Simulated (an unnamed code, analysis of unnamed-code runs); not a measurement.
## O_C-V_Si (−1) in a 64-atom cell of SiC (F-43m)

How does the lattice of SiC (F-43m) respond to O_C-V_Si at charge −1, and which states lie at the filling edge? The model is a cell of 64 host atoms with 1 site emptied and 1 O put on a site of the host.

Program: the unnamed code. Level of theory: plane-wave PAW DFT, LDA; relaxation and single points of a defect supercell at fixed charge in a uniform background. Results are calculated unless marked as measured.

## (1) The starting structure

The cell holds 63 atoms: 31 Si, 31 C and 1 O. Cell: a = 8.658 Å, b = 8.658 Å, c = 8.658 Å, α = 90.0°, β = 90.0°, γ = 90.0°. It derives from SiC (space group F-43m). Nearest the centre at fractional (0.500, 0.500, 0.500): C31 at 1.87 Å, C46 at 1.87 Å, C53 at 1.87 Å, O8 at 1.87 Å, Si27 at 3.06 Å, Si28 at 3.06 Å, Si19 at 3.06 Å, Si12 at 3.06 Å. The cell carries charge −1.

Known beforehand: the electronic dielectric constant, 7.01, and the static one, 10.34, computed on the host (DFPT, PBEsol, on the LDA cell), and a cell off the functional's own equilibrium shifts the ionic part.

The cell's shortest repeat is 8.7 Å.

The total moment is held at 1 μB.

## (2) Relaxation, LDA

Random displacements of about 0.05 Å break the site symmetry at the start, so that the relaxation can reach a distorted minimum if there is one. Forces are taken at the zone centre alone. The cell holds 1 electron more than the neutral one, with a uniform background that keeps it neutral on the whole. The electron count is odd, so at least one spin is unpaired; this run locks the moment at 1 μB.

The input, qm1_M1.relax_smeared/input.yaml:

```yaml
crystal:
  lattice:
    - [8.65794547, 0.0, 0.0]
    - [0.0, 0.0, -8.65794547]
    - [0.0, 8.65794547, 0.0]
  atoms:
    - { symbol: Si, position: [0.0, 0.0, 0.0] }
    - { symbol: Si, position: [0.0, 0.25, 0.25] }
    - { symbol: Si, position: [0.25, 0.0, 0.25] }
    - { symbol: Si, position: [0.25, 0.25, 0.0] }
    - { symbol: C, position: [0.125, 0.125, 0.375] }
    - { symbol: C, position: [0.125, 0.375, 0.125] }
    - { symbol: C, position: [0.375, 0.125, 0.125] }
    - { symbol: O, position: [0.375, 0.375, 0.375] }
    - { symbol: Si, position: [0.0, 0.0, 0.5] }
    - { symbol: Si, position: [0.0, 0.25, 0.75] }
    - { symbol: Si, position: [0.25, 0.0, 0.75] }
    - { symbol: Si, position: [0.25, 0.25, 0.5] }
    - { symbol: C, position: [0.125, 0.125, 0.875] }
    - { symbol: C, position: [0.125, 0.375, 0.625] }
    - { symbol: C, position: [0.375, 0.125, 0.625] }
    - { symbol: C, position: [0.375, 0.375, 0.875] }
    - { symbol: Si, position: [0.0, 0.5, 0.0] }
    - { symbol: Si, position: [0.0, 0.75, 0.25] }
    - { symbol: Si, position: [0.25, 0.5, 0.25] }
    - { symbol: Si, position: [0.25, 0.75, 0.0] }
    - { symbol: C, position: [0.125, 0.625, 0.375] }
    - { symbol: C, position: [0.125, 0.875, 0.125] }
    - { symbol: C, position: [0.375, 0.625, 0.125] }
    - { symbol: C, position: [0.375, 0.875, 0.375] }
    - { symbol: Si, position: [0.0, 0.5, 0.5] }
    - { symbol: Si, position: [0.0, 0.75, 0.75] }
    - { symbol: Si, position: [0.25, 0.5, 0.75] }
    - { symbol: Si, position: [0.25, 0.75, 0.5] }
    - { symbol: C, position: [0.125, 0.625, 0.875] }
    - { symbol: C, position: [0.125, 0.875, 0.625] }
    - { symbol: C, position: [0.375, 0.625, 0.625] }
    - { symbol: C, position: [0.375, 0.875, 0.875] }
    - { symbol: Si, position: [0.5, 0.0, 0.0] }
    - { symbol: Si, position: [0.5, 0.25, 0.25] }
    - { symbol: Si, position: [0.75, 0.0, 0.25] }
    - { symbol: Si, position: [0.75, 0.25, 0.0] }
    - { symbol: C, position: [0.625, 0.125, 0.375] }
    - { symbol: C, position: [0.625, 0.375, 0.125] }
    - { symbol: C, position: [0.875, 0.125, 0.125] }
    - { symbol: C, position: [0.875, 0.375, 0.375] }
    - { symbol: Si, position: [0.5, 0.0, 0.5] }
    - { symbol: Si, position: [0.5, 0.25, 0.75] }
    - { symbol: Si, position: [0.75, 0.0, 0.75] }
    - { symbol: Si, position: [0.75, 0.25, 0.5] }
    - { symbol: C, position: [0.625, 0.125, 0.875] }
    - { symbol: C, position: [0.625, 0.375, 0.625] }
    - { symbol: C, position: [0.875, 0.125, 0.625] }
    - { symbol: C, position: [0.875, 0.375, 0.875] }
    - { symbol: Si, position: [0.5, 0.5, 0.0] }
    - { symbol: Si, position: [0.5, 0.75, 0.25] }
    - { symbol: Si, position: [0.75, 0.5, 0.25] }
    - { symbol: Si, position: [0.75, 0.75, 0.0] }
    - { symbol: C, position: [0.625, 0.625, 0.375] }
    - { symbol: C, position: [0.625, 0.875, 0.125] }
    - { symbol: C, position: [0.875, 0.625, 0.125] }
    - { symbol: C, position: [0.875, 0.875, 0.375] }
    - { symbol: Si, position: [0.5, 0.75, 0.75] }
    - { symbol: Si, position: [0.75, 0.5, 0.75] }
    - { symbol: Si, position: [0.75, 0.75, 0.5] }
    - { symbol: C, position: [0.625, 0.625, 0.875] }
    - { symbol: C, position: [0.625, 0.875, 0.625] }
    - { symbol: C, position: [0.875, 0.625, 0.625] }
    - { symbol: C, position: [0.875, 0.875, 0.875] }
  host:
    repeats: [2, 2, 2]
    atoms:
      - { symbol: Si, position: [0.0, 0.0, 0.0] }
      - { symbol: Si, position: [0.0, 0.5, 0.5] }
      # ... 6 more atoms of the perfect host
total_charge: -1
basis:
  ecutwfc: 420
  xc_grid: 2
hamiltonian:
  xc: lda
kpoints:
  mp_grid: { grid: [1, 1, 1] }
magnetization:
  spin_polarized: true
  initial_magnetization: 1
  spin_locking: { lock_magnetization: hard }
scf:
  occupations: { method: fermi_dirac, width: 0.01 }
  max_iter: 100
output:
  forces: true
  charged_corrections:
    epsilon: 7.01
    static_epsilon: 10.34
    defect_position: [0.5, 0.5, 0.5]
relax:
  f_tol: 0.01
  max_steps: 80
  random_displacement: { amplitude: 0.05, seed: 4306 }
checkpoint:
  write: "../qm1_M1.relax_smeared.run"
  compress: false
  write_wavefunctions: true
  write_every: 100000
```

Run with:

```bash
> dft run input.yaml --threads 4 --pin off --max-ram 8478MiB --backend cpu --events-out ev --progress --plain --runs-dir out
```

Numbers of over 12 decimals in the logs are rounded to 6 here.

Output:

```text
[... repeated set-up lines and file paths are left out, and long positions are rounded to six places ...]
Engine: dft, aarch64-unknown-linux-gnu
Pseudopotentials: kind: paw
Pseudopotential: Si, paw, valence charge 4, recommended cutoff 420 eV (normal), Si.paw
Pseudopotential: C, paw, valence charge 4, recommended cutoff 420 eV (normal), C.paw
Pseudopotential: O, paw, valence charge 6, recommended cutoff 420 eV (normal), O.paw
Functional definition: SPW92
  exchange = slater_x
  correlation = pw_c
Crystal: 63 atoms, lattice volume = 649.000 Å³
Basis set: ecut = 420 eV, 12797 PW (Γ), exchange–correlation on 120×120×120 points (8 copies of the dense FFT grid, shifted against one another)
Bands: 191, of which v1, the nominal top of the filled ones, is band 128 counted from 1 (127 counted from 0)
Symmetry: 1 space group operations
k-points: 1
Non-local potential: Si, projectors of the file, l = 0: 2, l = 1: 2, l = 2: 2
Non-local potential: C, projectors of the file, l = 0: 2, l = 1: 2, l = 2: 1
Non-local potential: O, projectors of the file, l = 0: 2, l = 1: 2, l = 2: 1
PAW form: soft (Blöchl's): semilocal exchange-correlation on the pseudo side does not see the compensation charge
PAW frozen core: Si, regenerated for the run's functional, and the local potential with it (the file was generated under x = pbe(κ = 0.804, μ = 0.219515), c = pbe(β = 0.066725))
PAW frozen core: C, regenerated for the run's functional, and the local potential with it (the file was generated under x = pbe(κ = 0.804, μ = 0.219515), c = pbe(β = 0.066725))
PAW frozen core: O, regenerated for the run's functional, and the local potential with it (the file was generated under x = pbe(κ = 0.804, μ = 0.219515), c = pbe(β = 0.066725))
PAW one-centre angular grid: Si, 110 points (default); XC on 64 Gauss nodes
PAW one-centre angular grid: C, 110 points (default); XC on 64 Gauss nodes
PAW one-centre angular grid: O, 110 points (default); XC on 64 Gauss nodes
Initial density: superposition of atomic densities (chi_scale 0.1, normalization cell, long waves kept (reshape's long-wave potential 0.52 eV rms))
Starting moments: Σ|m| = 1 μB on 63 of 63 sites
Initial wavefunctions: pseudopotential atomic-orbital guess
Functional: x = slater, c = lda
SCF iter   1: F=—  HF=-27021.941854 eV  |F-HF|=—  |Δ(HF+E_count)|=         —  Δρ=8.68e-2 (↑8.51e-2 ↓8.68e-2)  dr2=2.80e2  dr2_m=1.67e-2  M=1.000 μB ∫|m|=1.003 μB  β_m=0.30  ethr=3.10e-3  ⟨swp⟩=6.0  Hψ=1746  notcnv=0  defer=62
preconditioner: auto → Resta (q_TF=auto, 2.335 Å⁻¹)  ε∞=4.3  [insulator: Δε(μ)=0.185 eV  Ē_g=12.888 eV  σ=0.010 eV  W_gap=1.00  n_scr=146 (ndim 8)  ℏωp=23.3 eV  f_vac=0.000  D(μ)=0.02/eV (n_scr^D=0)  ε∞_Penn≈4.3]
spin=Collinear: Resta preconditioning applied to the charge; magnetization (m = ρ↑ − ρ↓) channel mixes plain (no charge-response kernel on spin).
SCF iter   2: F=—  HF=-26971.860759 eV  |F-HF|=—  |Δ(HF+E_count)|=    5.01e1  Δρ=4.52e-2 (↑4.49e-2 ↓4.52e-2)  dr2=6.27e1  dr2_m=1.62e-1  M=1.000 μB ∫|m|=1.012 μB  β_m=0.40  ethr=3.10e-3  ⟨swp⟩=4.0  Hψ=978  notcnv=0  defer=116
SCF iter   3: F=—  HF=-26955.666381 eV  |F-HF|=—  |Δ(HF+E_count)|=    1.62e1  Δρ=2.13e-2 (↑2.04e-2 ↓2.13e-2)  dr2=1.55e1  dr2_m=2.29e-2  M=1.000 μB ∫|m|=1.070 μB  β_m=0.41  ethr=3.10e-3  ⟨swp⟩=4.0  Hψ=798  notcnv=0  defer=113
SCF iter   4: F=—  HF=-26953.352170 eV  |F-HF|=—  |Δ(HF+E_count)|=    2.31e0  Δρ=1.32e-2 (↑1.32e-2 ↓1.31e-2)  dr2=6.49e0  dr2_m=2.56e-2  M=1.000 μB ∫|m|=1.081 μB  β_m=0.39  ethr=3.10e-3  ⟨swp⟩=4.5  Hψ=553  notcnv=0  defer=113
SCF iter   5: F=—  HF=-26952.539124 eV  |F-HF|=—  |Δ(HF+E_count)|=   8.13e-1  Δρ=8.72e-3 (↑7.79e-3 ↓8.72e-3)  dr2=2.23e0  dr2_m=1.02e-2  M=1.000 μB ∫|m|=1.309 μB  β_m=0.51  ethr=2.55e-3  ⟨swp⟩=2.0  Hψ=459  notcnv=0  defer=113
SCF iter   6: F=—  HF=-26952.338190 eV  |F-HF|=—  |Δ(HF+E_count)|=   2.01e-1  Δρ=5.78e-3 (↑5.78e-3 ↓4.28e-3)  dr2=1.36e0  dr2_m=8.47e-3  M=1.000 μB ∫|m|=1.508 μB  β_m=0.52  ethr=8.76e-4  ⟨swp⟩=4.0  Hψ=357  notcnv=0  defer=115
SCF iter   7: F=—  HF=-26952.304560 eV  |F-HF|=—  |Δ(HF+E_count)|=   3.36e-2  Δρ=4.34e-3 (↑4.34e-3 ↓2.63e-3)  dr2=9.93e-2  dr2_m=5.97e-2  M=1.000 μB ∫|m|=2.375 μB  β_m=0.76  ethr=5.34e-4  ⟨swp⟩=2.5  Hψ=446  notcnv=0  defer=113
SCF iter   8: F=—  HF=-26952.366426 eV  |F-HF|=—  |Δ(HF+E_count)|=   6.19e-2  Δρ=2.10e-3 (↑2.10e-3 ↓1.61e-3)  dr2=2.39e-2  dr2_m=1.62e-2  M=1.000 μB ∫|m|=2.674 μB  β_m=0.88  ethr=3.90e-5  ⟨swp⟩=5.0  Hψ=509  notcnv=0  defer=113
SCF iter   9: F=—  HF=-26952.386075 eV  |F-HF|=—  |Δ(HF+E_count)|=   1.96e-2  Δρ=9.51e-4 (↑9.11e-4 ↓9.51e-4)  dr2=3.77e-2  dr2_m=2.12e-4  M=1.000 μB ∫|m|=2.777 μB  β_m=0.69  ethr=9.38e-6  ⟨swp⟩=5.0  Hψ=576  notcnv=0  defer=113
SCF iter  10: F=—  HF=-26952.379611 eV  |F-HF|=—  |Δ(HF+E_count)|=   6.46e-3  Δρ=1.94e-4 (↑1.94e-4 ↓1.71e-4)  dr2=7.84e-4  dr2_m=3.85e-5  M=1.000 μB ∫|m|=2.791 μB  β_m=0.74  ethr=9.38e-6  ⟨swp⟩=2.5  Hψ=565  notcnv=0  defer=113
SCF iter  11: F=—  HF=-26952.379378 eV  |F-HF|=—  |Δ(HF+E_count)|=   2.33e-4  Δρ=9.16e-5 (↑6.98e-5 ↓9.16e-5)  dr2=2.63e-4  dr2_m=7.82e-6  M=1.000 μB ∫|m|=2.796 μB  β_m=0.77  ethr=3.07e-7  ⟨swp⟩=2.0  Hψ=581  notcnv=0  defer=113
SCF iter  12: F=—  HF=-26952.379350 eV  |F-HF|=—  |Δ(HF+E_count)|=   2.73e-5  Δρ=6.20e-5 (↑3.21e-5 ↓6.20e-5)  dr2=1.22e-4  dr2_m=2.19e-6  M=1.000 μB ∫|m|=2.796 μB  β_m=0.74  ethr=1.03e-7  ⟨swp⟩=2.0  Hψ=433  notcnv=0  defer=113
SCF iter  13: F=—  HF=-26952.379342 eV  |F-HF|=—  |Δ(HF+E_count)|=   8.82e-6  Δρ=4.72e-5 (↑1.80e-5 ↓4.72e-5)  dr2=6.88e-5  dr2_m=1.34e-6  M=1.000 μB ∫|m|=2.796 μB  β_m=0.80  ethr=4.79e-8  ⟨swp⟩=2.0  Hψ=281  notcnv=0  defer=113
SCF iter  14: F=—  HF=-26952.379332 eV  |F-HF|=—  |Δ(HF+E_count)|=   9.98e-6  Δρ=4.16e-5 (↑6.70e-6 ↓4.16e-5)  dr2=2.75e-5  dr2_m=2.76e-6  M=1.000 μB ∫|m|=2.796 μB  β_m=0.90  ethr=2.70e-8  ⟨swp⟩=2.0  Hψ=283  notcnv=0  defer=113
SCF iter  15: F=—  HF=-26952.379330 eV  |F-HF|=—  |Δ(HF+E_count)|=   2.02e-6  Δρ=5.79e-6 (↑5.53e-6 ↓5.79e-6)  dr2=9.55e-7  dr2_m=3.58e-8  M=1.000 μB ∫|m|=2.794 μB  β_m=0.87  ethr=9.80e-10  ⟨swp⟩=3.0  Hψ=1176  notcnv=0
SCF iter  16: F=-26952.379329 eV  HF=-26952.379329 eV  |F-HF|=4.12e-8  |Δ(HF+E_count)|=   1.45e-7  Δρ=1.64e-6 (↑1.16e-6 ↓1.64e-6)  dr2=5.89e-8  dr2_m=4.03e-9  M=1.000 μB ∫|m|=2.794 μB  ethr=3.75e-10  ⟨swp⟩=3.0  Hψ=900  notcnv=0
SCF 1 converged in 16 iterations: F = -26952.379329 eV  dr2 = 5.89e-8
  greatest PAW one-centre occupation: 0.864 electrons in one spin orbital (limit 2), on the O atom at site 7 (counted from 0), in its partial waves of l = 0
relax step   1: F+E_penalty+E_count = -26952.37932939 eV  Δ(F+E_penalty+E_count) = +0.000e0 eV  max|allowed force component| = 2.158e0 eV/Å  Δτ_max = 0.0000 Å  (16 SCF iters, dr2 threshold 2.50e-6 eV, accepted)
[... the SCF cycles and remarks between the steps are left out from here to the last step ...]
relax step   2: F+E_penalty+E_count = -26954.34657319 eV  Δ(F+E_penalty+E_count) = -1.967e0 eV  max|allowed force component| = 1.195e0 eV/Å  Δτ_max = 0.1954 Å  (6 SCF iters, dr2 threshold 1.00e-4 eV, accepted)
relax step   3: F+E_penalty+E_count = -26955.00221138 eV  Δ(F+E_penalty+E_count) = -6.556e-1 eV  max|allowed force component| = 1.776e-1 eV/Å  Δτ_max = 0.0717 Å  (6 SCF iters, dr2 threshold 8.93e-5 eV, accepted)
relax step   4: F+E_penalty+E_count = -26954.99196228 eV  Δ(F+E_penalty+E_count) = +1.025e-2 eV  max|allowed force component| = 2.935e-1 eV/Å  Δτ_max = 0.0316 Å  (6 SCF iters, dr2 threshold 1.97e-6 eV, rejected (line search))
relax step   5: F+E_penalty+E_count = -26955.01187629 eV  Δ(F+E_penalty+E_count) = -9.665e-3 eV  max|allowed force component| = 2.758e-2 eV/Å  Δτ_max = 0.0141 Å  (7 SCF iters, accepted)
relax step   6: F+E_penalty+E_count = -26955.01206585 eV  Δ(F+E_penalty+E_count) = -1.896e-4 eV  max|allowed force component| = 1.051e-2 eV/Å  Δτ_max = 0.0044 Å  (6 SCF iters, accepted)
SCF iter   1: F=—  HF=-26955.012283 eV  |F-HF|=—  |Δ(HF+E_count)|=         —  Δρ=9.18e-5 (↑7.78e-5 ↓9.18e-5)  dr2=1.46e-4  dr2_m=8.63e-6  M=1.000 μB ∫|m|=2.845 μB  β_m=0.30  ethr=6.20e-7  ⟨swp⟩=4.0  Hψ=811  notcnv=0  defer=107
SCF iter   2: F=—  HF=-26955.012278 eV  |F-HF|=—  |Δ(HF+E_count)|=   4.97e-6  Δρ=6.18e-5 (↑5.27e-5 ↓6.18e-5)  dr2=6.19e-5  dr2_m=4.37e-6  M=1.000 μB ∫|m|=2.845 μB  β_m=0.59  ethr=5.74e-8  ⟨swp⟩=1.0  Hψ=440  notcnv=0  defer=107
SCF iter   3: F=—  HF=-26955.012121 eV  |F-HF|=—  |Δ(HF+E_count)|=   1.57e-4  Δρ=8.78e-6 (↑7.11e-6 ↓8.78e-6)  dr2=9.86e-7  dr2_m=8.44e-8  M=1.000 μB ∫|m|=2.845 μB  β_m=0.61  ethr=2.43e-8  ⟨swp⟩=2.0  Hψ=486  notcnv=0  defer=107
SCF iter   4: F=—  HF=-26955.012121 eV  |F-HF|=—  |Δ(HF+E_count)|=   9.26e-8  Δρ=3.24e-6 (↑2.65e-6 ↓3.24e-6)  dr2=1.46e-7  dr2_m=9.48e-9  M=1.000 μB ∫|m|=2.845 μB  β_m=0.69  ethr=3.92e-11  ⟨swp⟩=4.0  Hψ=1155  notcnv=0
SCF iter   5: F=-26955.012121 eV  HF=-26955.012121 eV  |F-HF|=1.04e-8  |Δ(HF+E_count)|=   6.39e-9  Δρ=9.86e-7 (↑8.16e-7 ↓9.86e-7)  dr2=1.76e-8  dr2_m=5.47e-10  M=1.000 μB ∫|m|=2.845 μB  ethr=3.92e-11  ⟨swp⟩=4.0  Hψ=1000  notcnv=0
SCF 7 converged in 5 iterations: F = -26955.012121 eV  dr2 = 1.76e-8
relax step   7: F+E_penalty+E_count = -26955.01212079 eV  Δ(F+E_penalty+E_count) = -5.495e-5 eV  max|allowed force component| = 2.899e-3 eV/Å  Δτ_max = 0.0023 Å  (5 SCF iters, accepted)
NSCF: frozen V_eff on 1 k-points
the band table was solved once a step of the walk had ended and its energy, with any forces and stress, was formed, with the checks that follow a solve (2071 applications of the Hamiltonian). They found nothing against the state; [...]
SCF converged after 5 iterations
Magnetization: 1.0000 μB (128.0000 up, 127.0000 down)
Absolute magnetization: 2.8522 μB (∫|ρ↑−ρ↓|, with the PAW one-centre terms)
Spin contamination: 1.0073 ħ² per cell (⟨S²⟩ above its minimum at these occupations)
Per-site moments (μB) at R_I (Å): [(-0.00276017, 0.773684), (-0.00341957, 0.769815), (-0.00342043, 0.769840), [... 60 left out ...]
Free energy (F): -26955.012121 eV
Harris-Foulkes:  -26955.012121 eV  (|F-HF|=1.04e-8)
Internal energy: -26955.012112 eV  (E = F + TS)
E sigma→0 (E₀):  -26955.012116 eV
Entropy (-TS):   -0.000009 eV (-0.000 meV/atom)
Fermi energy:    10.381568 (↑ 10.161011, ↓ 10.437253) eV
--- Per-component energies (eV) ---
  E_band       = 820.298985
  E_kinetic    = 4439.124705
  E_local      = -3872.104485  (includes V_loc(G=0)·N_el)
  E_nonlocal   = 1729.180365
  E_hartree    = 1199.084174
  E_xc         = -3335.807935
  E_vxc        = -3506.182410  (∫ρ·V_xc dr)
  E_paw        = -18070.044829  (= ΣΔE_a)
  E_vpaw       = -367.892111  (= ΣTr[D̂ρ^β])
  E_aug_tail   = 0.003037  (compensation charges beyond the density's cutoff)
  E_ewald      = -9049.106126
  E_core_change = 4.658982  (= ΣΔE_core)
  E_smearing   = -0.000009  (= −TS)
  E_closure    = 0.000000  (closes the sum)
  E_deformation_potential = -18.015077  (in the stress; not in F)
  Σ components = -26955.012121   (vs F -26955.012121, Δ=0.00e0)
--- Forces (eV/Å), atoms counted from 1 ---
  atom   1  Si     0.00008398     0.00010842    -0.00008293
  atom   2  Si     0.00000042    -0.00027447     0.00006733
  [... 5 atoms left out ...]
  atom   8  O      0.00084446     0.00011997    -0.00039759
  [... 3 atoms left out ...]
  atom  12  Si     0.00028327    -0.00118341     0.00034538
  [... 6 atoms left out ...]
  atom  19  Si    -0.00016396    -0.00050934     0.00022746
  [... 7 atoms left out ...]
  atom  27  Si     0.00010030    -0.00072839     0.00001443
  atom  28  Si    -0.00050819    -0.00053824     0.00056991
  [... 2 atoms left out ...]
  atom  31  C     -0.00027946    -0.00016095     0.00167494
  [... 12 atoms left out ...]
  atom  44  Si    -0.00032185     0.00160856    -0.00095357
  [... 1 atom left out ...]
  atom  46  C      0.00035555    -0.00108534    -0.00033376
  [... 3 atoms left out ...]
  atom  50  Si     0.00034830     0.00004426    -0.00042790
  [... 2 atoms left out ...]
  atom  53  C      0.00011236     0.00266723     0.00017179
  [... 10 atoms left out ...]
  max |Σ_I F_I| component: 4.01e-5 eV/Å
--- Charged-cell corrections in eV (Makov–Payne, q = -1.000 e, ε = 10.340) ---
  F (periodic)     = -26955.012121  (uncorrected; the corrections below are reported, never added to it)
  E_corr1          = +0.228187  (monopole, q²α_M/2εL)
  F Makov-Payne    = -26954.783934  (F + E_corr1; no measured alignment; for a localised charge, not one spread in a band: unchecked)
  no potential alignment in this run, which stands beside a crystal: run the host's input off dft write-host-input, and read the two finished runs by dft place-levels (neither reads a slab, a wire or a sheet, whose cell leaves a vacuum)
--- Band table (eV) ---
  k-point 0 ↑: bands = ["-11.1739", "-6.1809", "-4.7676", "-4.7675", [... 183 left out ...] "17.9875", "17.9926", "18.1065", "18.1287"]
  k-point 0 ↓: bands = ["-11.1892", "-6.1750", "-4.7711", "-4.7711", [... 183 left out ...] "17.9776", "17.9997", "18.1044", "18.1312"]
--- Relaxed structure (7 steps of the walk, 6 accepted, 0 SCFs on fresh bases) ---
  F+E_penalty+E_count = -26955.01212079 eV   max|allowed force component| = 2.899e-3 eV/Å
  atoms:
    - { symbol: Si, position: [0.000748, 0.000142, -5.988458115301537e-5] }
    - { symbol: Si, position: [-0.000348, 0.248996, 0.248777] }
    [... 5 atoms left out ...]
    - { symbol: O, position: [0.354648, 0.354049, 0.353845] }
    [... 3 atoms left out ...]
    - { symbol: Si, position: [0.245842, 0.245234, 0.500338] }
    [... 6 atoms left out ...]
    - { symbol: Si, position: [0.245845, 0.500549, 0.245037] }
    [... 7 atoms left out ...]
    - { symbol: Si, position: [0.253352, 0.500731, 0.747540] }
    - { symbol: Si, position: [0.253350, 0.747757, 0.500530] }
    [... 2 atoms left out ...]
    - { symbol: C, position: [0.367468, 0.635764, 0.635551] }
    [... 12 atoms left out ...]
    - { symbol: Si, position: [0.748345, 0.252745, 0.500513] }
    [... 1 atom left out ...]
    - { symbol: C, position: [0.636343, 0.366848, 0.635553] }
    [... 3 atoms left out ...]
    - { symbol: Si, position: [0.501314, 0.747757, 0.252521] }
    [... 2 atoms left out ...]
    - { symbol: C, position: [0.636344, 0.635750, 0.366595] }
    [... 10 atoms left out ...]
```

Run time: 56 s. Hardware: 4 threads of Arm Neoverse V2, shared host; peak memory 0.96 GiB.

The steps of the relaxation:

```csv
step,energy less that of the first step (eV),largest force component (eV/Å)
1,0.0000,2.1583
2,-1.9672,1.1952
3,-2.6229,0.1776
4,-2.6126,0.2935
5,-2.6325,0.0276
6,-2.6327,0.0105
7,-2.6328,0.0029
```

Relaxation step 4 was tried and not accepted.

The atoms that moved most (Å, from the sites as typed, ahead of the random displacement, the mean shift of all atoms taken out):

```csv
atom,dx,dy,dz,length
O8,-0.179,-0.179,0.179,0.309
C53,0.096,-0.068,-0.096,0.152
C31,-0.068,0.096,-0.096,0.152
C46,0.096,0.096,0.068,0.152
Si34,0.008,-0.038,0.038,0.055
Si12,-0.038,0.008,0.038,0.055
Si19,-0.038,-0.038,-0.008,0.055
C21,0.025,0.007,0.025,0.036
```

The largest force component ends at 0.0029 eV/Å, within the tolerance of 0.01 eV/Å. The energy fell by 2.63 eV, counted from the randomly displaced start.

The atoms nearest to the centre after the run:

```csv
atom,distance (Å)
C31,2.019
C46,2.025
C53,2.027
O8,2.187
Si27,3.025
Si28,3.027
Si42,3.029
Si50,3.032
Si44,3.034
Si51,3.036
Si57,3.044
Si58,3.048
Si59,3.049
```

(Part 1 of 3 ends here.)

[Logs are printed without paths, hosts, clocks, repeated set-up lines and the standing remarks that a program may print on its own settings, such as how far it seeks lower states.]

[Hosts, paths, dates, database ids (printed as entryN), source tags and the programs' standing remarks are cut or masked in the printed files.]

[A defect's name tells the site on which it was built; relaxed atoms can leave that site.]

[For some hosts the program warned that the k-mesh of the response run may be too coarse for force constants and the static dielectric constant; such warnings are not shown here.]
